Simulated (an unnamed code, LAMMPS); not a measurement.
# A ladder of settings on amorphous Cd13Zn17Se30 (60 atoms)

One fixed geometry of amorphous Cd13Zn17Se30 (60 atoms) is solved on a ladder of settings. A setting counts as converged where the r.m.s. difference of forces stays under 1 % of the r.m.s. force.

Method: Kohn-Sham DFT, PBE, PAW (set soft_2, large core), plane waves, in the unnamed code.

### Step 1. Set-up

The cell holds 60 atoms: 13 Cd, 17 Zn and 30 Se. Cell: a = 11.741 Å, b = 11.741 Å, c = 11.741 Å, α = 90.0°, β = 90.0°, γ = 90.0°. 60 atoms (13 Cd, 17 Zn, 30 Se) placed at random at 5.07 g/cm³, melted at 2500 K for 10 ps at fixed volume with the Stillinger-Weber II-VI potential (Zhou et al., Phys. Rev. B 88, 085309 (2013)). Quenched from 2500 K to 300 K at 5 K/ps and fixed volume, annealed at 800 K for 20 ps, held 5 ps.

What the set-up can't give: The quench rate of 5 K/ps is many orders above laboratory rates, so the cell is likely richer in defects and strain than a real sample. The starting topology of bonds comes from the classical model, and needn't be the one that DFT or experiment would give. The Brillouin zone is sampled at Γ only, in a cell whose shortest periodic width is 12 Å.

### Step 2. The classical run that made the cell

A classical potential makes the cell.

This step: classical MD, Stillinger-Weber II-VI potential (Zhou et al., Phys. Rev. B 88, 085309 (2013)) (LAMMPS 22 Jul 2025 - Update 4).

in.lmp reads:

```
# melt-quench of Cd13Zn17Se30
units metal
atom_style atomic
boundary p p p
region box block 0 11.7405 0 11.7405 0 11.7405
create_box 3 box
mass 1 112.4140   # Cd
mass 2 65.3800   # Zn
mass 3 78.9710   # Se
create_atoms 1 random 13 663972 NULL overlap 2.16 maxtry 2000
create_atoms 2 random 17 663979 NULL overlap 2.16 maxtry 2000
create_atoms 3 random 30 663986 NULL overlap 2.16 maxtry 2000
pair_style sw
pair_coeff * * CdTeZnSeHgS0.sw Cd Zn Se
neigh_modify delay 0 every 1 check yes
thermo_style custom step time temp pe press density
thermo_modify norm yes
timestep 0.001
thermo 100
min_style cg
minimize 1e-4 1e-4 200 2000
reset_timestep 0
velocity all create 2500 663973 mom yes dist gaussian
fix lim all nve/limit 0.05
fix lan all langevin 2500 2500 0.1 663974 zero yes
thermo 500
run 1000 post no
unfix lim
unfix lan
thermo 1666
fix md all nvt temp 2500 2500 0.1
run 10000 post no
unfix md
thermo 44000
# [... 12 lines left out ...]
fix md all nvt temp 800 300 0.1
run 10000 post no
unfix md
thermo 2500
fix md all nvt temp 300 300 0.1
run 5000 post no
unfix md
write_dump all custom glass.dump id type xs ys zs modify sort id
```

Started as:

```console
$ lmp -in in.lmp -log none -nocite
```

Numbers of over 12 decimals in the logs are rounded to 6 here.

Log:

```text
LAMMPS (22 Jul 2025 - Update 4)
Created orthogonal box = (0 0 0) to (11.7405 11.7405 11.7405)
Created 13 atoms
Created 17 atoms
Created 30 atoms
   Step          Time           Temp          PotEng         Press         Density
         0   0              0              0.67610024     442052.36      5.0709527
        88   0.088          0             -2.010866      -12421.85       5.0709527
Minimization stats:
  Stopping criterion = energy tolerance
  Energy initial, next-to-last, final =
     0.676100242227576  -2.01068032418207  -2.01086597983909
[... 38 lines left out ...]
[... 8 lines left out ...]
   Step          Time           Temp          PotEng         Press         Density
[... 4 lines left out ...]
   Step          Time           Temp          PotEng         Press         Density
    486000   486            244.97148     -2.2707116     -13757.741      5.0709527
    487500   487.5          334.65455     -2.2647697     -12004.829      5.0709527
    490000   490            324.40207     -2.2671993     -15091.987      5.0709527
    491000   491            280.47885     -2.2628685     -10925.721      5.0709527
```

### Step 3. Plane-wave single point

This run is the reference for what follows, at a cutoff of 420 eV.

input.yaml reads:

```yaml
crystal:
  lattice:
    - [11.7405, 0.0, 0.0]
    - [0.0, 11.7405, 0.0]
    - [0.0, 0.0, 11.7405]
  atoms:
    - { symbol: Cd, position: [0.59733, 0.20467, 0.59457] }
    - { symbol: Cd, position: [0.69845, 0.9015, 0.38832] }
    - { symbol: Cd, position: [0.88588, 0.11268, 0.01874] }
    - { symbol: Cd, position: [0.82944, 0.81973, 0.95524] }
    - { symbol: Cd, position: [0.49346, 0.24802, 0.35734] }
    - { symbol: Cd, position: [0.90298, 0.57522, 0.23426] }
    - { symbol: Cd, position: [0.19534, 0.77611, 0.54088] }
    - { symbol: Cd, position: [0.49728, 0.94294, 0.70564] }
    - { symbol: Cd, position: [0.01194, 0.93786, 0.28904] }
    - { symbol: Cd, position: [0.20279, 0.13628, 0.4937] }
    - { symbol: Cd, position: [0.55551, 0.14377, 0.01177] }
    - { symbol: Cd, position: [0.1712, 0.46301, 0.43279] }
    - { symbol: Cd, position: [0.88124, 0.22877, 0.36182] }
    - { symbol: Zn, position: [0.12139, 0.52212, 0.876] }
    - { symbol: Zn, position: [0.70527, 0.46892, 0.16768] }
    - { symbol: Zn, position: [0.35842, 0.29208, 0.73634] }
    - { symbol: Zn, position: [0.24798, 0.02851, 0.94172] }
    - { symbol: Zn, position: [0.19426, 0.7023, 0.14781] }
    - { symbol: Zn, position: [0.398, 0.46302, 0.06646] }
    - { symbol: Zn, position: [0.41424, 0.60689, 0.71412] }
    - { symbol: Zn, position: [0.38794, 0.99845, 0.20346] }
    - { symbol: Zn, position: [0.45189, 0.66185, 0.34704] }
    - { symbol: Zn, position: [0.9498, 0.34977, 0.67671] }
    - { symbol: Zn, position: [0.90668, 0.00434, 0.63649] }
    - { symbol: Zn, position: [0.88677, 0.68064, 0.61448] }
    - { symbol: Zn, position: [0.69109, 0.48418, 0.50161] }
    - { symbol: Zn, position: [0.14707, 0.86769, 0.84881] }
    - { symbol: Zn, position: [0.50817, 0.77118, 0.02151] }
    - { symbol: Zn, position: [0.66918, 0.45029, 0.85502] }
    - { symbol: Zn, position: [0.17929, 0.26227, 0.17848] }
    - { symbol: Se, position: [0.48731, 0.53943, 0.51856] }
    - { symbol: Se, position: [0.69316, 0.35697, 0.34357] }
    - { symbol: Se, position: [0.03182, 0.52707, 0.60666] }
    - { symbol: Se, position: [0.95326, 0.95352, 0.84738] }
    - { symbol: Se, position: [0.3398, 0.31902, 0.51341] }
    - { symbol: Se, position: [0.19847, 0.07607, 0.27966] }
    - { symbol: Se, position: [0.77047, 0.65028, 0.79955] }
    - { symbol: Se, position: [0.24395, 0.65861, 0.35387] }
    - { symbol: Se, position: [0.45303, 0.43881, 0.85396] }
    - { symbol: Se, position: [0.99569, 0.86144, 0.52066] }
    - { symbol: Se, position: [0.83034, 0.03643, 0.24066] }
    - { symbol: Se, position: [0.5322, 0.59471, 0.15694] }
    - { symbol: Se, position: [0.7242, 0.30613, 0.01207] }
    - { symbol: Se, position: [0.03099, 0.38172, 0.27576] }
    - { symbol: Se, position: [0.11257, 0.17749, 0.99923] }
    - { symbol: Se, position: [0.73021, 0.36886, 0.67489] }
    - { symbol: Se, position: [0.52993, 0.74816, 0.81126] }
    - { symbol: Se, position: [0.15119, 0.32503, 0.7976] }
    - { symbol: Se, position: [0.20992, 0.67473, 0.7527] }
    - { symbol: Se, position: [0.41159, 0.11186, 0.83638] }
    - { symbol: Se, position: [0.39948, 0.2609, 0.14943] }
    - { symbol: Se, position: [0.78999, 0.67805, 0.42466] }
    - { symbol: Se, position: [0.99176, 0.77038, 0.12974] }
    - { symbol: Se, position: [0.32322, 0.94414, 0.5599] }
    - { symbol: Se, position: [0.65446, 0.92303, 0.05653] }
    - { symbol: Se, position: [0.19364, 0.50445, 0.07287] }
    - { symbol: Se, position: [0.32079, 0.86822, 0.06207] }
    - { symbol: Se, position: [0.69554, 0.99758, 0.58394] }
    - { symbol: Se, position: [0.47528, 0.8737, 0.34776] }
    - { symbol: Se, position: [0.99184, 0.17696, 0.55718] }
kpoints:
  mp_grid: { grid: [1, 1, 1] }
hamiltonian:
  xc: pbe
  pseudopotentials: { kind: paw, core: large }
scf:
  occupations: { method: fermi_dirac, width: 0.025 }
output:
  forces: true
  stress: true
  populations: true
  dos:
    method: { smearing: { sigma: 0.15 } }
    de: 0.1
    projected: { site_lists: { Cd: [Cd], Se: [Se], Zn: [Zn] } }
  eigenvalues: true
  bader: true
  write_density: true
  write_potential: true
  volumetric_format: npy
```

Started as:

```console
$ dft run input.yaml --threads 4 --pin off --max-ram 8192MiB --backend cpu --events-out ev --progress --plain --runs-dir out
```

Log:

```text
Engine: dft, x86_64-unknown-linux-gnu
Pseudopotentials: kind: paw
Pseudopotential: Cd, paw, valence charge 20, recommended cutoff 420 eV (normal), Cd.paw
Pseudopotential: Zn, paw, valence charge 12, recommended cutoff 420 eV (normal), Zn.paw
Pseudopotential: Se, paw, valence charge 6, recommended cutoff 420 eV (normal), Se.paw#standard-large-core
Functional definition: PBE
  parameter kappa = 0.804
  parameter beta = 0.066725
  exchange = pbe_x(kappa = kappa, mu = beta*pi^2/3)
  correlation = pbe_c(beta = beta)
Crystal: 60 atoms, lattice volume = 1618.303 Å³
Basis set: ecut = 420 eV, 31463 PW (Γ), exchange–correlation on 160×160×160 points (8 copies of the dense FFT grid, shifted against one another)
Bands: 387, of which v1, the nominal top of the filled ones, is band 322 counted from 1 (321 counted from 0)
Symmetry: 1 space group operations
Space group: P1 (ITA 1), of the structure as read, at distance tolerance 1.2e-4 Å
k-points: 1
Non-local potential: Cd, projectors of the file, l = 0: 3, l = 1: 2, l = 2: 2, l = 3: 1
Non-local potential: Zn, projectors of the file, l = 0: 2, l = 1: 2, l = 2: 3, l = 3: 1
Non-local potential: Se, projectors of the file, l = 0: 2, l = 1: 2, l = 2: 2
PAW form: soft (Blöchl's): semilocal exchange-correlation on the pseudo side does not see the compensation charge
PAW one-centre angular grid: Cd, 590 points (default); XC on 64 Gauss nodes
PAW one-centre angular grid: Zn, 590 points (default); XC on 64 Gauss nodes
PAW one-centre angular grid: Se, 110 points (default); XC on 64 Gauss nodes
Initial density: superposition of atomic densities (chi_scale 0.1, normalization cell, long waves kept (reshape's long-wave potential 0.28 eV rms))
Initial wavefunctions: pseudopotential atomic-orbital guess
Functional: x = pbe(κ = 0.804, μ = 0.219515), c = pbe(β = 0.066725)
SCF iter   1: F=—  HF=-241104.463075 eV  |F-HF|=—  |Δ(HF+E_count)|=         —  Δρ=3.09e-2  dr2=2.57e1  ethr=3.10e-3  ⟨swp⟩=9.0  Hψ=1730  notcnv=0  defer=3
preconditioner: auto → LDOS  [insulator: Δε(μ)=0.104 eV  Ē_g=10.246 eV  σ=0.025 eV  W_gap=0.78  n_scr=364 (ndim 8)  ℏωp=21.4 eV  f_vac=0.064  D(μ)=15.74/eV (n_scr^D=80)  ε∞_Penn≈5.4  β→1.0]
SCF iter   2: F=—  HF=-241108.867705 eV  |F-HF|=—  |Δ(HF+E_count)|=    4.40e0  Δρ=3.46e-2  dr2=4.77e1  ethr=3.10e-3  ⟨swp⟩=3.0  Hψ=782  notcnv=0  defer=57
SCF iter   3: F=—  HF=-241100.226030 eV  |F-HF|=—  |Δ(HF+E_count)|=    8.64e0  Δρ=7.11e-3  dr2=2.22e0  ethr=3.10e-3  ⟨swp⟩=3.0  Hψ=705  notcnv=0  defer=53
SCF iter   4: F=—  HF=-241100.287831 eV  |F-HF|=—  |Δ(HF+E_count)|=   6.18e-2  Δρ=7.96e-3  dr2=5.02e0  ethr=3.45e-4  ⟨swp⟩=4.0  Hψ=890  notcnv=0  defer=53
SCF iter   5: F=—  HF=-241099.964148 eV  |F-HF|=—  |Δ(HF+E_count)|=   3.24e-1  Δρ=2.18e-3  dr2=2.10e-1  ethr=3.45e-4  ⟨swp⟩=2.0  Hψ=399  notcnv=0  defer=53
SCF iter   6: F=—  HF=-241099.983004 eV  |F-HF|=—  |Δ(HF+E_count)|=   1.89e-2  Δρ=2.04e-3  dr2=8.41e-2  ethr=3.26e-5  ⟨swp⟩=2.0  Hψ=633  notcnv=0  defer=53
SCF iter   7: F=—  HF=-241099.964580 eV  |F-HF|=—  |Δ(HF+E_count)|=   1.84e-2  Δρ=8.68e-4  dr2=3.06e-2  ethr=1.31e-5  ⟨swp⟩=2.0  Hψ=519  notcnv=0  defer=53
SCF iter   8: F=—  HF=-241099.962237 eV  |F-HF|=—  |Δ(HF+E_count)|=   2.34e-3  Δρ=5.07e-4  dr2=1.13e-2  ethr=4.75e-6  ⟨swp⟩=2.0  Hψ=571  notcnv=0  defer=53
SCF iter   9: F=—  HF=-241099.961285 eV  |F-HF|=—  |Δ(HF+E_count)|=   9.51e-4  Δρ=3.72e-4  dr2=7.35e-3  ethr=1.76e-6  ⟨swp⟩=2.0  Hψ=503  notcnv=0  defer=53
SCF iter  10: F=—  HF=-241099.960752 eV  |F-HF|=—  |Δ(HF+E_count)|=   5.33e-4  Δρ=2.27e-4  dr2=1.80e-3  ethr=1.14e-6  ⟨swp⟩=2.0  Hψ=468  notcnv=0  defer=53
[...]
SCF iter  12: F=—  HF=-241099.960908 eV  |F-HF|=—  |Δ(HF+E_count)|=   4.72e-4  Δρ=7.00e-5  dr2=1.79e-4  ethr=1.21e-7  ⟨swp⟩=2.0  Hψ=479  notcnv=0  defer=53
SCF iter  13: F=—  HF=-241099.960907 eV  |F-HF|=—  |Δ(HF+E_count)|=   1.12e-6  Δρ=4.52e-5  dr2=6.94e-5  ethr=2.79e-8  ⟨swp⟩=2.0  Hψ=587  notcnv=0  defer=53
SCF iter  14: F=—  HF=-241099.960660 eV  |F-HF|=—  |Δ(HF+E_count)|=   2.47e-4  Δρ=2.43e-5  dr2=2.37e-5  ethr=1.08e-8  ⟨swp⟩=3.0  Hψ=508  notcnv=0  defer=53
SCF iter  15: F=—  HF=-241099.960659 eV  |F-HF|=—  |Δ(HF+E_count)|=   1.33e-6  Δρ=1.54e-5  dr2=8.98e-6  ethr=3.67e-9  ⟨swp⟩=2.0  Hψ=505  notcnv=0  defer=53
SCF iter  16: F=—  HF=-241099.960657 eV  |F-HF|=—  |Δ(HF+E_count)|=   1.18e-6  Δρ=8.62e-6  dr2=3.08e-6  ethr=1.39e-9  ⟨swp⟩=2.0  Hψ=559  notcnv=0  defer=53
SCF iter  17: F=—  HF=-241099.960657 eV  |F-HF|=—  |Δ(HF+E_count)|=   3.27e-7  Δρ=5.60e-6  dr2=1.19e-6  ethr=4.79e-10  ⟨swp⟩=2.0  Hψ=509  notcnv=0  defer=53
SCF iter  18: F=—  HF=-241099.960657 eV  |F-HF|=—  |Δ(HF+E_count)|=   8.04e-8  Δρ=3.69e-6  dr2=5.43e-7  ethr=1.85e-10  ⟨swp⟩=2.0  Hψ=557  notcnv=0  defer=53
SCF iter  19: F=—  HF=-241099.960657 eV  |F-HF|=—  |Δ(HF+E_count)|=   3.92e-8  Δρ=2.49e-6  dr2=2.28e-7  ethr=8.43e-11  ⟨swp⟩=2.0  Hψ=513  notcnv=0  defer=53
SCF iter  20: F=—  HF=-241099.960657 eV  |F-HF|=—  |Δ(HF+E_count)|=   2.80e-8  Δρ=1.69e-6  dr2=1.23e-7  ethr=1.55e-11  ⟨swp⟩=19.0  Hψ=3703  notcnv=0
SCF iter  21: F=-241099.960657 eV  HF=-241099.960657 eV  |F-HF|=5.72e-8  |Δ(HF+E_count)|=   8.24e-9  Δρ=1.27e-6  dr2=6.70e-8  ethr=1.55e-11  ⟨swp⟩=10.0  Hψ=2521  notcnv=0
SCF 1 converged in 21 iterations: F = -241099.960657 eV  dr2 = 6.70e-8
  greatest PAW one-centre occupation: 1.000 electrons in one spin orbital (limit 2), on the Cd atom at site 6 (counted from 0), in its partial waves of l = 0
SCF converged after 21 iterations
Free energy (F): -241099.960657 eV
Harris-Foulkes:  -241099.960657 eV  (|F-HF|=5.72e-8)
Internal energy: -241099.910510 eV  (E = F + TS)
E sigma→0 (E₀):  -241099.935583 eV
Entropy (-TS):   -0.050147 eV (-0.836 meV/atom)
Fermi energy:    5.927713 eV
--- Per-component energies (eV) ---
  E_band       = -7363.629455
  E_kinetic    = 11781.356582
  E_local      = -96372.930881  (includes V_loc(G=0)·N_el)
  E_nonlocal   = 12487.458898
  E_hartree    = 42487.000593
  E_xc         = -10314.735194
  E_vxc        = -6175.508825  (∫ρ·V_xc dr)
  E_paw        = -150308.702523  (= ΣΔE_a)
  E_vpaw       = -14058.007134  (= ΣTr[D̂ρ^β])
  E_aug_tail   = -0.006021  (compensation charges beyond the density's cutoff)
  E_ewald      = -50859.351964
  E_smearing   = -0.050147  (= −TS)
  E_closure    = -0.000000  (closes the sum)
  Σ components = -241099.960657   (vs F -241099.960657, Δ=0.00e0)
--- Forces (eV/Å), atoms counted from 1 ---
  atom   1  Cd     0.29718736    -0.15621348    -0.12719786
  atom   2  Cd    -0.14053992    -0.56117261    -0.76304589
  atom   3  Cd     0.03509042     0.17543480     0.17271152
  atom   4  Cd    -0.76812610    -1.04291328     0.27889528
  atom   5  Cd    -0.17261519     0.29133171    -0.17009719
  atom   6  Cd     0.18627890     0.60934217     0.23752313
  atom   7  Cd    -0.07404937    -0.50030785     0.03753362
  atom   8  Cd    -0.06526518    -0.32202098    -0.11145223
  atom   9  Cd     0.79736101    -0.56663172     0.37575996
  atom  10  Cd     0.45794523    -0.21051367     0.43793127
  atom  11  Cd     0.41890668    -0.09595383    -0.02016482
  atom  12  Cd    -0.13116619    -0.11867542     0.15471601
  atom  13  Cd     0.25507733    -0.34884512    -0.14382106
  atom  14  Zn     1.13998231    -0.39196637    -0.10806185
[...]
atom  59  Se     0.45907980     0.48377421    -0.13778603
  atom  60  Se    -0.60031320     0.47877617     0.28772932
  max |Σ_I F_I| component: 1.06e-5 eV/Å
--- Stress (GPa, compression-positive) ---
       -0.048007       1.093726       0.486112
        1.093726      -0.442128       1.047204
        0.486113       1.047204      -0.252945
  P = ⅓ Tr σ = -0.2477 GPa (-2.477 kbar)
--- Band table (eV) ---
  k-point 0: bands = ["-97.1241", "-97.0331", "-96.8114", "-96.7358", [... 371 levels ...], "10.7498", "10.8051", "10.8501", "10.9683", "11.0004", "11.0300", "11.0620", "11.0976", "11.1447", "11.2332", "11.2885", "11.2929"]
--- Löwdin populations: 60 sites ---
  site symbol       q [e]
     0     Cd     19.0305
     1     Cd     18.7991
     2     Cd     18.8652
[...]
59     Se      7.0178
  spilling = 0.009545 (of n_electrons = 644.000000)
--- Bader charges: 60 sites ---
  site symbol  charge [e]  shift [e]
     0     Cd      0.5822     0.0011
     1     Cd      0.7325     0.0017
     2     Cd      0.7340     0.0003
[...]
59     Se     -0.7206     0.0014
  estimated error of the sums over rays = 4.8e-4 e
```

Elapsed: 2.9 min, on 4 threads of Intel Xeon Platinum 8488C (Sapphire Rapids), shared host; peak memory 2.1 GiB.

The program notes that potentials were chosen by core size.

The run gave:

| Quantity | Value |
| --- | --- |
| free energy | -241099.9607 eV |
| free energy per atom | -4018.3327 eV/atom |
| SCF cycles | 21 |
| pressure | -0.2477 GPa |
| r.m.s. force component | 0.4144 eV/Å |
| longest force | 1.532 eV/Å |
| Fermi energy | 5.928 eV |
| levels partly filled by over 2 per cent | 2 |
| spilling of the projection | 0.009545 |

The r.m.s. force component of 0.41 eV/Å and the pressure of -0.25 GPa set the scale for the differences below.

### Step 4. Functional revPBE

This functional strengthens the gradient correction of exchange, which tends to weaken binding against PBE.

This step: Kohn-Sham DFT, revPBE, PAW (set soft_2, large core), plane waves (unnamed code).

input.yaml, the sections that differ from step 3:

```yaml
hamiltonian:
  xc: revpbe
  pseudopotentials: { kind: paw, core: large }
output:
  forces: true
  stress: true
  populations: true
  dos:
    method: { smearing: { sigma: 0.1 } }
    de: 0.1
    projected: { site_lists: { Cd: [Cd], Se: [Se], Zn: [Zn] } }
  eigenvalues: true
# crystal, kpoints, scf: as in step 3
```

Log:

```text
[...]
Crystal: 60 atoms, lattice volume = 1618.303 Å³
Basis set: ecut = 420 eV, 31463 PW (Γ), exchange–correlation on 160×160×160 points (8 copies of the dense FFT grid, shifted against one another)
Bands: 387, of which v1, the nominal top of the filled ones, is band 322 counted from 1 (321 counted from 0)
Symmetry: 1 space group operations
[...]
k-points: 1
[...]
SCF iter   1: F=—  HF=-241376.594427 eV  |F-HF|=—  |Δ(HF+E_count)|=         —  Δρ=3.24e-2  dr2=2.65e1  ethr=3.10e-3  ⟨swp⟩=9.0  Hψ=1730  notcnv=0  defer=2
[...]
SCF iter  20: F=—  HF=-241372.173191 eV  |F-HF|=—  |Δ(HF+E_count)|=   3.73e-8  Δρ=2.15e-6  dr2=1.49e-7  ethr=8.32e-11  ⟨swp⟩=2.0  Hψ=577  notcnv=0  defer=53
SCF iter  21: F=-241372.173191 eV  HF=-241372.173191 eV  |F-HF|=5.33e-8  |Δ(HF+E_count)|=   1.89e-8  Δρ=1.23e-6  dr2=6.72e-8  ethr=1.55e-11  ⟨swp⟩=14.0  Hψ=2103  notcnv=0
SCF 1 converged in 21 iterations: F = -241372.173191 eV  dr2 = 6.72e-8
[...]
SCF converged after 21 iterations
Free energy (F): -241372.173191 eV
[...]
Internal energy: -241372.124740 eV  (E = F + TS)
E sigma→0 (E₀):  -241372.148965 eV
Entropy (-TS):   -0.048451 eV (-0.808 meV/atom)
Fermi energy:    6.043621 eV
[...]
Σ components = -241372.173191   (vs F -241372.173191, Δ=0.00e0)
--- Forces (eV/Å), atoms counted from 1 ---
  atom   1  Cd     0.27335332    -0.15558972    -0.12269219
  atom   2  Cd    -0.13541071    -0.58455061    -0.79610597
  atom   3  Cd     0.02162925     0.19281564     0.16651835
  atom   4  Cd    -0.79718782    -1.09589610     0.29018328
[...]
atom  60  Se    -0.59826250     0.48391924     0.30194748
  max |Σ_I F_I| component: 2.06e-5 eV/Å
--- Stress (GPa, compression-positive) ---
        1.319708       1.095898       0.488833
        1.095898       0.919942       1.067690
        0.488833       1.067690       1.078479
  P = ⅓ Tr σ = 1.1060 GPa (11.060 kbar)
--- Band table (eV) ---
[...]
--- Löwdin populations: 60 sites ---
  site symbol       q [e]
     0     Cd     19.0230
     1     Cd     18.7881
     2     Cd     18.8509
[...]
59     Se      7.0297
  spilling = 0.009381 (of n_electrons = 644.000000)
```

Elapsed: 23 s, on 4 threads; peak memory 2.1 GiB.

Forces differ from the reference by 21 meV/Å r.m.s., 5.0 % of their size; the pressure by +1.4 GPa.

(Part 1 of 3 ends here.)

[Logs are printed without paths, hosts, clocks, repeated set-up lines and the standing remarks that a program may print on its own settings, such as how far it seeks lower states.]

[Hosts, paths, dates, database ids (printed as entryN), source tags and the programs' standing remarks are cut or masked in the printed files.]
